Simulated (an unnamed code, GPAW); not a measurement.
# Accuracy in the optics of SnS2 (model structure), part 2 of 2

How far do the settings move the optical read-outs of SnS2 (model structure)? The cell was made here by substitution or stacking, whether or not such a phase is known. The cell is first relaxed with the unnamed code.

GPAW 26.7.0; DFT, PBE, plane-wave PAW (GPAW data sets), scalar-relativistic, RPA, optical limit.

So far. Step 3 (Ground state): There is a gap, 1.67 eV on this mesh (points off the mesh can give less), so no carriers' term is needed. Step 6 (Fewer bands): The static polarisability goes from 3.14 to 3.11 Å.

## (7) Broadening, 0.3 eV

Only the lines' width or shape changes, not the transitions.

Input file df.py:

```python
from gpaw.response.df import DielectricFunction

df = DielectricFunction('full.gpw', frequencies={'type': 'nonlinear', 'domega0': 0.03, 'omega2': 8},
                        ecut=50,
                        eta=0.3,
                        nbands=51,
                        truncation='2D',
                        txt='df.txt')
for direction in ['x']:
    df.get_polarizability(xc='RPA', direction=direction, filename=f'df_{direction}.csv')
```

Run with:

```sh
> OMP_NUM_THREADS=1 python df.py
```

Numbers of over 12 decimals in the logs are rounded to 6 here.

Output:

```text
Using integrator: PointIntegrator
NonLinearFrequencyDescriptor(from 0.000 to 42.305 eV, 443 points)
Nonperiodic BCs:  [False False  True]
Using integrator: PointIntegrator
NonLinearFrequencyDescriptor(from 0.000 to 42.305 eV, 443 points)
Nonperiodic BCs:  [False False  True]

Calculating chi0 body with:
    Ground state adapter containing:
    Number of spins: 1
    Number of kpoints: 289
    Number of irreducible kpoints: 33
    Number of completely occupied states: 13
    Number of partially occupied states: 13

    Linear response parametrization:
    q_c: [0.0, 0.0, 0.0]
[...]
Calculating chi0 optical extensions with:
    Ground state adapter containing:
    Number of spins: 1
    Number of kpoints: 289
    Number of irreducible kpoints: 33
    Number of completely occupied states: 13
    Number of partially occupied states: 13

    Linear response parametrization:
    Number of frequency points: 443
    Planewave cutoff: 50.0
    Number of bands: 51
    Number of planewaves: 177
    Broadening (eta): 0.3
Integrating chi0 head and wings.

Symmetries of q_c:
    Direct symmetries (Uq -> q): 12
    Indirect symmetries (TUq -> q): 0
In total 12 allowed symmetries.

33 groups of equivalent kpoints. 88.581315% reduction.

Integral kind: spectral function wings
```

This step gave:

```
static polarisability along x : 3.132 Å
strongest absorbance peak     : 5.230 eV
peak absorbance               : 14.76 %
```

The absorbance of the free sheet has structure finer than the step of the table below, so its rows give means over 0.5 eV, whole bins alone (the curve runs from 0 to 15.0 eV). Peaks (eV: height): base run 4.07: 15.3, 5.27: 19.0, 7.10: 14.7, 8.96: 8.96; broadening, 0.3 eV 5.22: 14.8.

The runs together. Absorbance of the free sheet against photon energy; means over each step:

| photon energy (eV) | base run (%) | broadening, 0.3 eV (%) |
| --- | --- | --- |
| 0.5 | 0.00572 | 0.0169 |
| 1.0 | 0.0249 | 0.0731 |
| 1.5 | 0.0811 | 0.220 |
| 2.0 | 0.456 | 0.669 |
| 2.5 | 1.46 | 1.71 |
| 3.0 | 3.71 | 3.57 |
| 3.5 | 5.18 | 5.84 |
| 4.0 | 12.6 | 10.2 |
| 4.5 | 10.9 | 11.1 |
| 5.0 | 15.5 | 13.7 |
| 5.5 | 14.4 | 13.6 |
| 6.0 | 12.2 | 12.1 |
| 6.5 | 12.4 | 12.1 |
| 7.0 | 13.8 | 12.3 |
| 7.5 | 9.07 | 9.56 |
| 8.0 | 6.36 | 7.29 |
| 8.5 | 6.03 | 6.89 |
| 9.0 | 8.45 | 7.95 |
| 9.5 | 8.16 | 7.89 |
| 10.0 | 7.51 | 7.29 |
| 10.5 | 5.81 | 6.11 |
| 11.0 | 4.94 | 5.23 |
| 11.5 | 4.57 | 4.80 |
| 12.0 | 4.34 | 4.50 |
| 12.5 | 4.01 | 4.20 |
| 13.0 | 3.90 | 4.00 |
| 13.5 | 3.47 | 3.70 |
| 14.0 | 3.53 | 3.65 |
| 14.5 | 3.65 | 3.65 |

The static polarisability goes from 3.14 to 3.13 Å and the strongest peak goes from 5.27 to 5.23 eV.

## (8) Local-field cutoff, 15 eV

Local fields come from the short-wavelength part of the response; the cutoff sets how many plane waves describe it.

Input file df.py:

```python
from gpaw.response.df import DielectricFunction

df = DielectricFunction('full.gpw', frequencies={'type': 'nonlinear', 'domega0': 0.03, 'omega2': 8},
                        ecut=15,
                        eta=0.1,
                        nbands=51,
                        truncation='2D',
                        txt='df.txt')
for direction in ['z']:
    df.get_polarizability(xc='RPA', direction=direction, filename=f'df_{direction}.csv')
```

Run with:

```sh
> OMP_NUM_THREADS=1 python df.py
```

Output:

```text
Using integrator: PointIntegrator
NonLinearFrequencyDescriptor(from 0.000 to 42.305 eV, 443 points)
Nonperiodic BCs:  [False False  True]
Using integrator: PointIntegrator
NonLinearFrequencyDescriptor(from 0.000 to 42.305 eV, 443 points)
Nonperiodic BCs:  [False False  True]

Calculating chi0 body with:
    Ground state adapter containing:
    Number of spins: 1
    Number of kpoints: 289
    Number of irreducible kpoints: 33
    Number of completely occupied states: 13
    Number of partially occupied states: 13

    Linear response parametrization:
    q_c: [0.0, 0.0, 0.0]
[...]
Calculating chi0 optical extensions with:
    Ground state adapter containing:
    Number of spins: 1
    Number of kpoints: 289
    Number of irreducible kpoints: 33
    Number of completely occupied states: 13
    Number of partially occupied states: 13

    Linear response parametrization:
    Number of frequency points: 443
    Planewave cutoff: 15.0
    Number of bands: 51
    Number of planewaves: 17
    Broadening (eta): 0.1
Integrating chi0 head and wings.

Symmetries of q_c:
    Direct symmetries (Uq -> q): 12
    Indirect symmetries (TUq -> q): 0
In total 12 allowed symmetries.

33 groups of equivalent kpoints. 88.581315% reduction.

Integral kind: spectral function wings
```

The local-field cutoff is low, so local fields may not be converged.

The Im polarisability per area has structure finer than the step of the table below, so its rows give means over 0.5 eV, whole bins alone (the curve runs from 0 to 15.0 eV). Peaks (eV: height): base run 9.82: 0.183; local-field cutoff, 15 eV 9.22: 0.154, 14.49: 0.293.

The runs together. The Im polarisability per area by photon energy; means over each step:

| photon energy (eV) | base run (Å) | local-field cutoff, 15 eV (Å) |
| --- | --- | --- |
| 0.5 | 1.6e-4 | 1.6e-4 |
| 1.0 | 3.4e-4 | 3.3e-4 |
| 1.5 | 5.3e-4 | 5.2e-4 |
| 2.0 | 7.8e-4 | 7.8e-4 |
| 2.5 | 0.00122 | 0.00127 |
| 3.0 | 0.00373 | 0.00376 |
| 3.5 | 0.0108 | 0.00977 |
| 4.0 | 0.00921 | 0.00922 |
| 4.5 | 0.00846 | 0.00808 |
| 5.0 | 0.00751 | 0.00691 |
| 5.5 | 0.0237 | 0.0196 |
| 6.0 | 0.0316 | 0.0221 |
| 6.5 | 0.0278 | 0.0194 |
| 7.0 | 0.0331 | 0.0245 |
| 7.5 | 0.0524 | 0.0476 |
| 8.0 | 0.0831 | 0.0834 |
| 8.5 | 0.107 | 0.106 |
| 9.0 | 0.131 | 0.127 |
| 9.5 | 0.167 | 0.130 |
| 10.0 | 0.140 | 0.0961 |
| 10.5 | 0.110 | 0.0834 |
| 11.0 | 0.116 | 0.0977 |
| 11.5 | 0.141 | 0.115 |
| 12.0 | 0.126 | 0.101 |
| 12.5 | 0.146 | 0.124 |
| 13.0 | 0.194 | 0.170 |
| 13.5 | 0.204 | 0.193 |
| 14.0 | 0.287 | 0.254 |
| 14.5 | 0.343 | 0.274 |

## (9) Runs side by side

Missteps, static runs and runs along another axis are left out of this table.

The runs compared:

| no. | run | static polarisability along x (Å) |
| --- | --- | --- |
| 1 | dielectric function, RPA | 3.145 |
| 2 | fewer bands | 3.107 |
| 3 | broadening, 0.3 eV | 3.132 |

## (10) Results

* static polarisability along x: 3.14 Å
* strongest absorbance peak: 5.27 eV
* peak absorbance: 19.0 %

The static polarisability moves most in “fewer bands” (-1 %). It changes by under 1 % in “broadening, 0.3 eV”. In the base run the highest peak of the absorbance is 19.0 % of normally incident light, at 5.27 eV (E ∥ x, up to 15 eV). Excitons and phonon-assisted transitions are missing; PBE gaps are as a rule too small, which pulls the onset down and the polarisability up. Spin-orbit coupling is left out although heavy atoms are present. The sum runs over mesh points, so small or evenly spaced maxima can still be ripples of the mesh. GPAW gives the polarisability directly, with the Coulomb interaction cut off across the sheet. The mesh misses the corner K of the hexagonal zone, so gaps read from it can be too wide where band edges lie there.

[Machine, clock and banner lines and Python warnings are left out of the logs.]

[Logs are printed without paths, hosts, clocks, repeated set-up lines and the standing remarks that a program may print on its own settings, such as how far it seeks lower states.]

[Hosts, paths, dates, database ids (printed as entryN), source tags and the programs' standing remarks are cut or masked in the printed files.]
